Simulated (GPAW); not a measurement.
## NaMgF3 (Pm-3m): the Na K absorption edge

Aim: the near-edge shape at the Na K edge of NaMgF3 (Pm-3m), and what the core hole does to it.

Program: GPAW 26.7.0. Level of theory: X-ray absorption from dipole matrix elements to empty bands, plane-wave PAW LDA. Results are calculated unless marked as measured.

### 1. The starting structure

Symmetry: Pm-3m, No. 221, cubic system. The conventional cell has a = 3.951 Å, b = 3.951 Å, c = 3.951 Å, α = 90.00°, β = 90.00°, γ = 90.00°. Nearest to Mg lie 6 F at 1.98 Å. Nearest to Na lie 12 F at 2.79 Å. F has 2 Mg at 1.98 Å and 4 Na at 2.79 Å nearest. Farther neighbours and most contacts between anions are not listed.

Structure file:

```xyz
5
Lattice="3.9508 0.0000 0.0000 0.0000 3.9508 0.0000 0.0000 0.0000 3.9508" Properties=species:S:1:pos:R:3 pbc="T T T"
Mg    1.9754    1.9754    1.9754
Na    0.0000    0.0000    0.0000
F     0.0000    1.9754    1.9754
F     1.9754    0.0000    1.9754
F     1.9754    1.9754    0.0000
```

### 2. The field without a hole

The ground state comes first: it tells whether the system has a gap, which decides how the excited electron is treated.

scf.py

```python
import numpy as np
from ase import Atoms
from ase.parallel import parprint, paropen
from gpaw import GPAW, PW, FermiDirac, Mixer, MixerDif, setup_paths
from gpaw.test import gen
setup_paths.insert(0, '.')
gen('Na', name='nch1s', xcname='LDA', corehole=(1, 0, 0), write_xml=True)
from gpaw.mpi import world
world.barrier()

atoms = Atoms('MgNaF3',
    cell=[[3.950839, 0, 0],
     [0, 3.950839, 0],
     [0, 0, 3.950839]],
    scaled_positions=[[0.5, 0.5, 0.5],
     [0, 0, 0],
     [0, 0.5, 0.5],
     [0.5, 0, 0.5],
     [0.5, 0.5, 0]],
    pbc=True)
atoms.calc = calc = GPAW(legacy_gpaw=True, mode=PW(500), xc='LDA', setups={1: 'nch1s'},
    kpts={'size': (6, 6, 6), 'gamma': True}, occupations=FermiDirac(0.05),
    charge=0, mixer=Mixer(0.1, 5, 50), maxiter=150,
    convergence={'density': 0.0001}, txt='scf.txt')
energy = atoms.get_potential_energy() + calc.get_reference_energy()
ef = calc.get_fermi_level()
out = dict(energy=energy, fermi=ef, forces=atoms.get_forces().tolist())
parprint(f'all-electron energy {energy:.4f} eV, Fermi level {ef:.4f} eV')
ev = np.array([[calc.get_eigenvalues(k, s) for k in range(len(calc.get_ibz_k_points()))] for s in range(calc.get_number_of_spins())])
out['homo'], out['lumo'], out['counts'] = ev[ev < ef].max(), ev[ev > ef].min(), sorted(set((ev < ef).sum((0, 2)).tolist()))
out['filled'] = (ev[:, 0] < ef).sum(1).tolist()
import json
with paropen('out.json', 'w') as f:
    json.dump(out, f)
```

The run is started by

```sh
$ OMP_NUM_THREADS=1 mpirun -n 4 gpaw python scf.py
```

Numbers of over 12 decimals in the logs are rounded to 6 here.

The program printed:

```text
Input parameters:
  convergence: {density: 0.0001}
  kpts: {gamma: True,
         size: (6, 6, 6)}
  maxiter: 150
  mixer: {backend: pulay,
          beta: 0.1,
          method: separate,
          nmaxold: 5,
          weight: 50}
  mode: {ecut: 500.0,
         name: pw}
  occupations: {fixmagmom: False,
                name: fermi-dirac,
                width: 0.05}
  setups: {1: nch1s}

Initialize ...

[... PAW data sets ...]

Reference energy: -17922.814938  # eV

Spin-paired calculation

[... convergence settings ...]
Symmetries present (total): 48
  [... symmetry matrices ...]

216 k-points: 6 x 6 x 6 Monkhorst-Pack grid + [1/12,1/12,1/12]
20 k-points in the irreducible part of the Brillouin zone
       k-points in crystal coordinates                weights
   0:     0.00000000    0.00000000    0.00000000          1/216
   1:     0.16666667    0.00000000    0.00000000          6/216
   2:     0.16666667    0.16666667    0.00000000         12/216
   3:     0.16666667    0.16666667    0.16666667          8/216
   4:     0.33333333    0.00000000    0.00000000          6/216
   5:     0.33333333    0.16666667    0.00000000         24/216
   6:     0.33333333    0.16666667    0.16666667         24/216
   7:     0.33333333    0.33333333    0.00000000         12/216
   8:     0.33333333    0.33333333    0.16666667         24/216
   9:     0.33333333    0.33333333    0.33333333          8/216
          ...
  19:     0.50000000    0.50000000    0.50000000          1/216

Wave functions: Plane wave expansion
  Cutoff energy: 500.000 eV
  Number of coefficients (min, max): 1542, 1596
  Pulay-stress correction: 0.000000 eV/Ang^3 (de/decut=0.000000)
  Using FFTW library
  Wavefunction extrapolation:
    Improved wavefunction reuse through dual PAW basis

Occupation numbers: Fermi-Dirac:
  width: 0.0500  # eV

Eigensolver
   Davidson(niter=2)

Densities:
  Coarse grid: 21*21*21 grid
  Fine grid: 42*42*42 grid
  Total Charge: 0.000000

Density mixing:
  Method: separate
  Backend: pulay
  Linear mixing parameter: 0.1
  old densities: 5
  Width of damping distribution: 1.1
  Damping of long wavelength oscillations: 50

[... Hamiltonian set-up ...]
Number of atoms: 5
Number of atomic orbitals: 27
Number of bands in calculation: 27
Number of valence electrons: 38
Bands to converge: occupied

... initialized

Initializing position-dependent things.

Density initialized from atomic densities
Creating initial wave functions:
  27 bands from LCAO basis set

Positions:
   0 Mg     1.975420    1.975420    1.975420    ( 0.0000,  0.0000,  0.0000)
   1 Na     0.000000    0.000000    0.000000    ( 0.0000,  0.0000,  0.0000)
   2 F      0.000000    1.975420    1.975420    ( 0.0000,  0.0000,  0.0000)
   3 F      1.975420    0.000000    1.975420    ( 0.0000,  0.0000,  0.0000)
   4 F      1.975420    1.975420    0.000000    ( 0.0000,  0.0000,  0.0000)

Unit cell:
           periodic     x           y           z      points  spacing
  1. axis:    yes    3.950839    0.000000    0.000000    21     0.1881
  2. axis:    yes    0.000000    3.950839    0.000000    21     0.1881
  3. axis:    yes    0.000000    0.000000    3.950839    21     0.1881

  Lengths:   3.950839   3.950839   3.950839
  Angles:   90.000000  90.000000  90.000000

Effective grid spacing dv^(1/3) = 0.1881

iter:   1   -27.507999
iter:   2   -26.841785   -1.25  -1.23
iter:   3   -26.084028   -1.06  -1.32
iter:   4   -26.047025   -2.17  -1.55
iter:   5   -26.032462   -2.61  -1.94
iter:   6   -26.034524c  -3.18  -2.86
iter:   7   -26.030810c  -3.56  -2.59
iter:   8   -26.030964c  -4.37  -3.53
iter:   9   -26.030783c  -4.59  -3.35
iter:  10   -26.030777c  -6.74  -4.04c
iter:  11   -26.030777c  -7.35  -4.82c
iter:  12   -26.030777c  -8.94c -5.00c

Converged after 12 iterations.

Dipole moment: (-0.000000, -0.000000, -0.000000) |e|*Ang

Energy contributions relative to reference atoms: (reference = -17922.814938)

Kinetic:        +19.674823
Potential:      -19.658051
External:        +0.000000
XC:             -26.571352
Entropy (-ST):   -0.000000
Local:           +0.523804
SIC:             +0.000000
--------------------------
Free energy:    -26.030777
Extrapolated:   -26.030777

Showing only first 2 kpts
 Kpt  Band  Eigenvalues  Occupancy
  0    17     -1.67692    2.00000
  0    18     -1.67689    2.00000
  0    19      4.38861    0.00000
  0    20     11.66966    0.00000

  1    17     -1.71503    2.00000
  1    18     -1.71500    2.00000
  1    19      4.85460    0.00000
  1    20     10.80793    0.00000

Fermi level: 0.32545

Gap: 5.616 eV
Transition (v -> c):
  (s=0, k=19, n=18, [0.50, 0.50, 0.50]) -> (s=0, k=0, n=19, [0.00, 0.00, 0.00])
Direct/indirect transitions are different
Direct gap: 6.065 eV
Transition at: (s=0, k=0, n=18, [0.00, 0.00, 0.00])

Forces in eV/Ang:
  0 Mg   -0.00000   -0.00000   -0.00000
  1 Na    0.00000    0.00000    0.00000
  2 F    -0.00000    0.00000    0.00000
  3 F     0.00000   -0.00000   -0.00000
  4 F    -0.00000   -0.00000   -0.00000
Scalar-relativistic atomic LDA calculation for Na (Sodium, Z=11)
Core hole in 1s state (1s occupation: 2.0)
450 radial gridpoints.
|------------------------------------------------|
|------------------------------------------------|
[... the atom generator's iteration count ...]

Energy contributions:
-------------------------
Kinetic:     +161.500230
XC:           -13.538620
Potential:   -309.611169
-------------------------
Total:       -161.649559

state      eigenvalue         ekin         rmax
-----------------------------------------------
1s^2.0 :   -37.779015    55.931653        0.093
2s^2.0 :    -2.070044     6.803056        0.609
2p^6.0 :    -1.059325     5.944816        0.540
3s^1.0 :    -0.103607     0.361914        3.239
3p^0.0 :    -0.028429     0.162927        4.946
-----------------------------------------------
(units: Bohr and Hartree)

Generating PAW setup
Kinetic energy of the core from tauc = 125.663498
Cutoffs:
rc(s)=2.270
rc(p)=2.300
rc(d)=2.340
rc(vbar)=2.330
rc(comp)=2.230
rc(nct)=2.340

Kinetic energy of the core states: 125.469417
Charge: 0.0
Core electrons: 4.0
Valence electrons: 7.0
Pseudo-core charge: 0.145027
Shape function alpha=2.011
Pseudo-electron charge 1.893155
state    eigenvalue         norm
--------------------------------
3s(1) :    -0.103607     0.998378
*s    :     0.896393
2p(6) :    -1.059325     0.124958
3p(0) :    -0.028429     0.994890
*d    :     0.000000
--------------------------------

Diagonalizing with gridspacing h=0.050

state   all-electron     PAW
-------------------------------
3s:      -0.103607    -0.103618
2p:      -1.059325    -1.059594
*d:                    0.024976
*f:                    0.060628
-------------------------------
all-electron energy -17948.8457 eV, Fermi level 0.3254 eV
```

It took 5.2 s on 4 MPI ranks of Intel Xeon 6975P-C (Granite Rapids), shared host; peak memory 0.18 GiB; 19 s of CPU time.

The mesh shows a gap of 5.62 eV, so the hole is first treated in a charged cell, without the excited electron.

### 3. Spectrum without a core hole, Na atom 2

This cheap baseline ignores the attraction of the hole: it shows the absorber's empty states as they are in the ground state. The data set with a hole of occupation 0 only carries the core orbital.

The absorber has 12 F at 2.79 Å (cuboctahedral, site symmetry m-3m).

xas.py

```python
import numpy as np
from ase import Atoms
from ase.parallel import parprint, paropen
from gpaw import GPAW, PW, FermiDirac, Mixer, MixerDif, setup_paths
from gpaw.test import gen
setup_paths.insert(0, '.')
gen('Na', name='nch1s', xcname='LDA', corehole=(1, 0, 0), write_xml=True)
from gpaw.mpi import world
world.barrier()

atoms = Atoms('MgNaF3',
    cell=[[3.950839, 0, 0],
     [0, 3.950839, 0],
     [0, 0, 3.950839]],
    scaled_positions=[[0.5, 0.5, 0.5],
     [0, 0, 0],
     [0, 0.5, 0.5],
     [0.5, 0, 0.5],
     [0.5, 0.5, 0]],
    pbc=True)
atoms.calc = calc = GPAW(legacy_gpaw=True, mode=PW(500), xc='LDA', setups={1: 'nch1s'},
    kpts={'size': (6, 6, 6), 'gamma': True}, occupations=FermiDirac(0.02),
    charge=0, mixer=Mixer(0.1, 5, 50), maxiter=150,
    convergence={'density': 0.0001}, txt='scf.txt')
energy = atoms.get_potential_energy() + calc.get_reference_energy()
ef = calc.get_fermi_level()
out = dict(energy=energy, fermi=ef, forces=atoms.get_forces().tolist())
parprint(f'all-electron energy {energy:.4f} eV, Fermi level {ef:.4f} eV')
ev = np.array([[calc.get_eigenvalues(k, s) for k in range(len(calc.get_ibz_k_points()))] for s in range(calc.get_number_of_spins())])
out['homo'], out['lumo'], out['counts'] = ev[ev < ef].max(), ev[ev > ef].min(), sorted(set((ev < ef).sum((0, 2)).tolist()))
out['filled'] = (ev[:, 0] < ef).sum(1).tolist()

from ase.units import Ha
from gpaw.xas import dipole_matrix_elements
nb = int(calc.get_number_of_electrons() / 2) + 40
top, nb = nb, nb + 8 + nb // 12
nscf = calc.fixed_density(kpts={'size': (6, 6, 6), 'gamma': True}, nbands=nb,
    convergence={'bands': top, 'eigenstates': 1e-5}, maxiter=60, txt='nscf.txt')
cell = atoms.cell.array
ops = [cell.T @ U.T @ np.linalg.inv(cell.T) for U in nscf.wfs.kd.symmetry.op_scc]
filled = [19]  # bands filled in the ground state, by spin
E = np.arange(-25, 34, 0.1)
fwhm = np.interp(E, [4, 25], [0.9, 3.5])
Y, X, zero, highest = 0, 0, 1e9, 1e9
for spin in range(nscf.get_number_of_spins()):
    wfs = nscf.wfs
    A = dipole_matrix_elements(wfs.setups[1])
    eps = np.zeros((wfs.kd.nibzkpts, nb))
    d = np.zeros((3, A.shape[1], wfs.kd.nibzkpts, nb), complex)
    for kpt in wfs.kpt_u:
        if kpt.s == spin and 1 in kpt.P_ani:
            eps[kpt.k] = kpt.eps_n * Ha
            d[:, :, kpt.k] = (kpt.weight * wfs.nspins / 2) ** 0.5 * np.inner(A, kpt.P_ani[1])
    world.sum(eps)
    world.sum(d)
    T = np.einsum('amkn,bmkn->abkn', d, d.conj()).real
    T = sum(np.einsum('ai,ijkn,bj->abkn', R, T, R) for R in ops) / len(ops)
    empty = np.ones_like(eps, bool) & (np.arange(nb) >= filled[spin])
    zero, highest = min(zero, eps[empty].min()), min(highest, eps[:, top - 1].min())
    lines = [(eps, T, empty)] if spin == 0 else lines + [(eps, T, empty)]
for eps, T, empty in lines:
    f = np.einsum('aakn->akn', T).reshape(3, -1)
    x = eps.ravel() - zero
    w = np.interp(x, E, fwhm) / 2.35482
    g = np.exp(-0.5 * ((E[:, None] - x) / w) ** 2) / (w * (2 * np.pi) ** 0.5)
    Y = Y + (f * empty.ravel()) @ g.T
    X = X + (f * ~empty.ravel()) @ g.T
out.update(E=E.round(2).tolist(), xas=Y.tolist(), xes=X.tolist(), zero=zero, valid=highest - zero, nk=len(eps), nb=nb)
for i in range(0, len(E), 10):
    parprint(f'{E[i]:7.2f}', *(f'{v:10.3e}' for v in Y[:, i]))
import json
with paropen('out.json', 'w') as f:
    json.dump(out, f)
```

The run is started by

```sh
$ OMP_NUM_THREADS=1 mpirun -n 4 gpaw python xas.py
```

The program printed:

```text
Input parameters:
  convergence: {density: 0.0001}
  kpts: {gamma: True,
         size: (6, 6, 6)}
  maxiter: 150
  mixer: {backend: pulay,
          beta: 0.1,
          method: separate,
          nmaxold: 5,
          weight: 50}
  mode: {ecut: 500.0,
         name: pw}
  occupations: {fixmagmom: False,
                name: fermi-dirac,
                width: 0.02}
  setups: {1: nch1s}

Initialize ...

[...]
*d    :     0.000000
--------------------------------

Diagonalizing with gridspacing h=0.050

state   all-electron     PAW
-------------------------------
3s:      -0.103607    -0.103618
2p:      -1.059325    -1.059594
*d:                    0.024976
*f:                    0.060628
-------------------------------
all-electron energy -17948.8457 eV, Fermi level 0.3254 eV
[...]
32.00  2.096e-05  2.096e-05  2.096e-05
  33.00  1.760e-05  1.760e-05  1.760e-05
[key lines of the parts left out:]
Converged after 12 iterations.
Dipole moment: (-0.000000, -0.000000, -0.000000) |e|*Ang
Free energy:    -26.030777
Fermi level: 0.32545
```

Run time: 11 s. Hardware: 4 MPI ranks; peak memory 0.22 GiB; 44 s of CPU time.

The Na K spectrum, Na atom 2, no core hole (energy from the lowest empty level; intensity scaled to a mean of 1 over the first 20 eV):

| E (eV) | intensity |
| --- | --- |
| -2.00 | 0.00 |
| -1.25 | 0.00 |
| -0.50 | 0.00 |
| 0.25 | 0.01 |
| 1.00 | 0.05 |
| 1.75 | 0.14 |
| 2.50 | 0.18 |
| 3.25 | 0.34 |
| 4.00 | 0.59 |
| 4.75 | 1.10 |
| 5.50 | 1.73 |
| 6.25 | 1.74 |
| 7.00 | 1.86 |
| 7.75 | 2.37 |
| 8.50 | 2.65 |
| 9.25 | 2.48 |
| 10.00 | 1.35 |
| 10.75 | 0.80 |
| 11.50 | 0.60 |
| 12.25 | 0.45 |
| 13.00 | 0.40 |
| 13.75 | 0.41 |
| 14.50 | 0.54 |
| 15.25 | 0.85 |
| 16.00 | 1.24 |
| 16.75 | 1.42 |
| 17.50 | 1.27 |
| 18.25 | 0.94 |
| 19.00 | 0.65 |
| 19.75 | 0.47 |
| 20.50 | 0.41 |
| 21.25 | 0.41 |
| 22.00 | 0.42 |
| 22.75 | 0.44 |
| 23.50 | 0.46 |
| 24.25 | 0.47 |
| 25.00 | 0.48 |
| 25.75 | 0.49 |
| 26.50 | 0.51 |
| 27.25 | 0.57 |
| 28.00 | 0.67 |
| 28.75 | 0.85 |
| 29.50 | 1.12 |
| 30.25 | 1.44 |
| 31.00 | 1.71 |
| 31.75 | 1.80 |

Main maxima below 24 eV (height): 5.9 eV (1.82), 8.8 eV (2.74) and 16.8 eV (1.42). A K edge sees empty p states on the absorber.

The same matrix elements for filled bands give the Na K emission of Na atom 2 (ground-state approximation; energy from the lowest empty level, largest value 1):

| E (eV) | emission |
| --- | --- |
| -24.00 | 0.01 |
| -23.25 | 0.00 |
| -22.50 | 0.00 |
| -21.75 | 0.00 |
| -21.00 | 0.00 |
| -20.25 | 0.00 |
| -19.50 | 0.00 |
| -18.75 | 0.00 |
| -18.00 | 0.00 |
| -17.25 | 0.00 |
| -16.50 | 0.00 |
| -15.75 | 0.00 |
| -15.00 | 0.00 |
| -14.25 | 0.00 |
| -13.50 | 0.00 |
| -12.75 | 0.00 |
| -12.00 | 0.00 |
| -11.25 | 0.00 |
| -10.50 | 0.00 |
| -9.75 | 0.00 |
| -9.00 | 0.00 |
| -8.25 | 0.00 |
| -7.50 | 0.01 |
| -6.75 | 0.01 |
| -6.00 | 0.00 |
| -5.25 | 0.00 |
| -4.50 | 0.00 |
| -3.75 | 0.00 |
| -3.00 | 0.00 |
| -2.25 | 0.00 |
| -1.50 | 0.00 |
| -0.75 | 0.00 |
| 0.00 | 0.00 |
| 0.75 | 0.00 |
| 1.50 | 0.00 |
| 2.25 | 0.00 |
| 3.00 | 0.00 |

### 4. Reference energy of the supercell

The photon energy needs a difference of total energies, so the cell and mesh of the coming hole run are first run without a hole.

Changes to scf.py since step 2:

```diff
@@ -10,7 +10,10 @@
 
-atoms = Atoms('MgNaF3',
-    cell=[[3.950839, 0, 0],
-     [0, 3.950839, 0],
-     [0, 0, 3.950839]],
-    scaled_positions=[[0.5, 0.5, 0.5],
+atoms = Atoms('Mg4Na4F12',
+    cell=[[3.950839, 3.950839, 3.950839],
+     [-3.950839, 3.950839, -3.950839],
+     [-3.950839, -3.950839, 3.950839]],
+    scaled_positions=[[0.5, 0, 0],
+     [0.5, 0.5, 0.5],
+     [0, 0, 0.5],
+     [0, 0.5, 0],
      [0, 0, 0],
@@ -18,6 +21,18 @@
      [0.5, 0, 0.5],
-     [0.5, 0.5, 0]],
+     [0.5, 0.5, 0],
+     [0.5, 0.25, 0.25],
+     [0.5, 0.75, 0.75],
+     [0, 0.25, 0.75],
+     [0, 0.75, 0.25],
+     [0.25, 0.75, 0],
+     [0.25, 0.25, 0.5],
+     [0.75, 0.75, 0.5],
+     [0.75, 0.25, 0],
+     [0.25, 0, 0.75],
+     [0.25, 0.5, 0.25],
+     [0.75, 0, 0.25],
+     [0.75, 0.5, 0.75]],
     pbc=True)
-atoms.calc = calc = GPAW(legacy_gpaw=True, mode=PW(500), xc='LDA', setups={1: 'nch1s'},
-    kpts={'size': (6, 6, 6), 'gamma': True}, occupations=FermiDirac(0.05),
+atoms.calc = calc = GPAW(legacy_gpaw=True, mode=PW(500), xc='LDA', setups={4: 'nch1s'},
+    kpts={'size': (3, 3, 3), 'gamma': True}, occupations=FermiDirac(0.02),
     charge=0, mixer=Mixer(0.1, 5, 50), maxiter=150,
```

The run is started by

```sh
$ OMP_NUM_THREADS=1 mpirun -n 4 gpaw python scf.py
```

The program printed:

```text
Input parameters:
  convergence: {density: 0.0001}
  kpts: {gamma: True,
         size: (3, 3, 3)}
  maxiter: 150
  mixer: {backend: pulay,
          beta: 0.1,
          method: separate,
          nmaxold: 5,
          weight: 50}
  mode: {ecut: 500.0,
         name: pw}
  occupations: {fixmagmom: False,
                name: fermi-dirac,
                width: 0.02}
  setups: {4: nch1s}

Initialize ...

[...]
3s(1) :    -0.103607     0.998378
*s    :     0.896393
2p(6) :    -1.059325     0.124958
3p(0) :    -0.028429     0.994890
*d    :     0.000000
--------------------------------

Diagonalizing with gridspacing h=0.050

state   all-electron     PAW
-------------------------------
3s:      -0.103607    -0.103618
2p:      -1.059325    -1.059594
*d:                    0.024976
*f:                    0.060628
-------------------------------
all-electron energy -71795.3877 eV, Fermi level 0.3240 eV
[key lines of the parts left out:]
Converged after 12 iterations.
Dipole moment: (-0.000000, -0.000000, -0.000000) |e|*Ang
Free energy:   -104.127928
Fermi level: 0.32403
```

It took 19 s on 4 MPI ranks; peak memory 0.35 GiB; 73 s of CPU time.

Reference energy: -71795.388 eV with the cores included.

(Continued in part 2 of 3.)

[Banner, clock and machine lines of the logs are left out without a mark of their own.]

[Logs are printed without paths, hosts, clocks, repeated set-up lines and the standing remarks that a program may print on its own settings, such as how far it seeks lower states.]

[Hosts, paths, dates, database ids (printed as entryN), source tags and the programs' standing remarks are cut or masked in the printed files.]

[Lists of maxima count a maximum above −3 eV only where it reaches 4 % of the highest in the window and stands out from its surroundings by 2 % of it (1.5 % where it reaches 55 %); shoulders and weaker maxima are passed over, and of the rest the first, up to two pre-edge ones and the few strongest are named.]
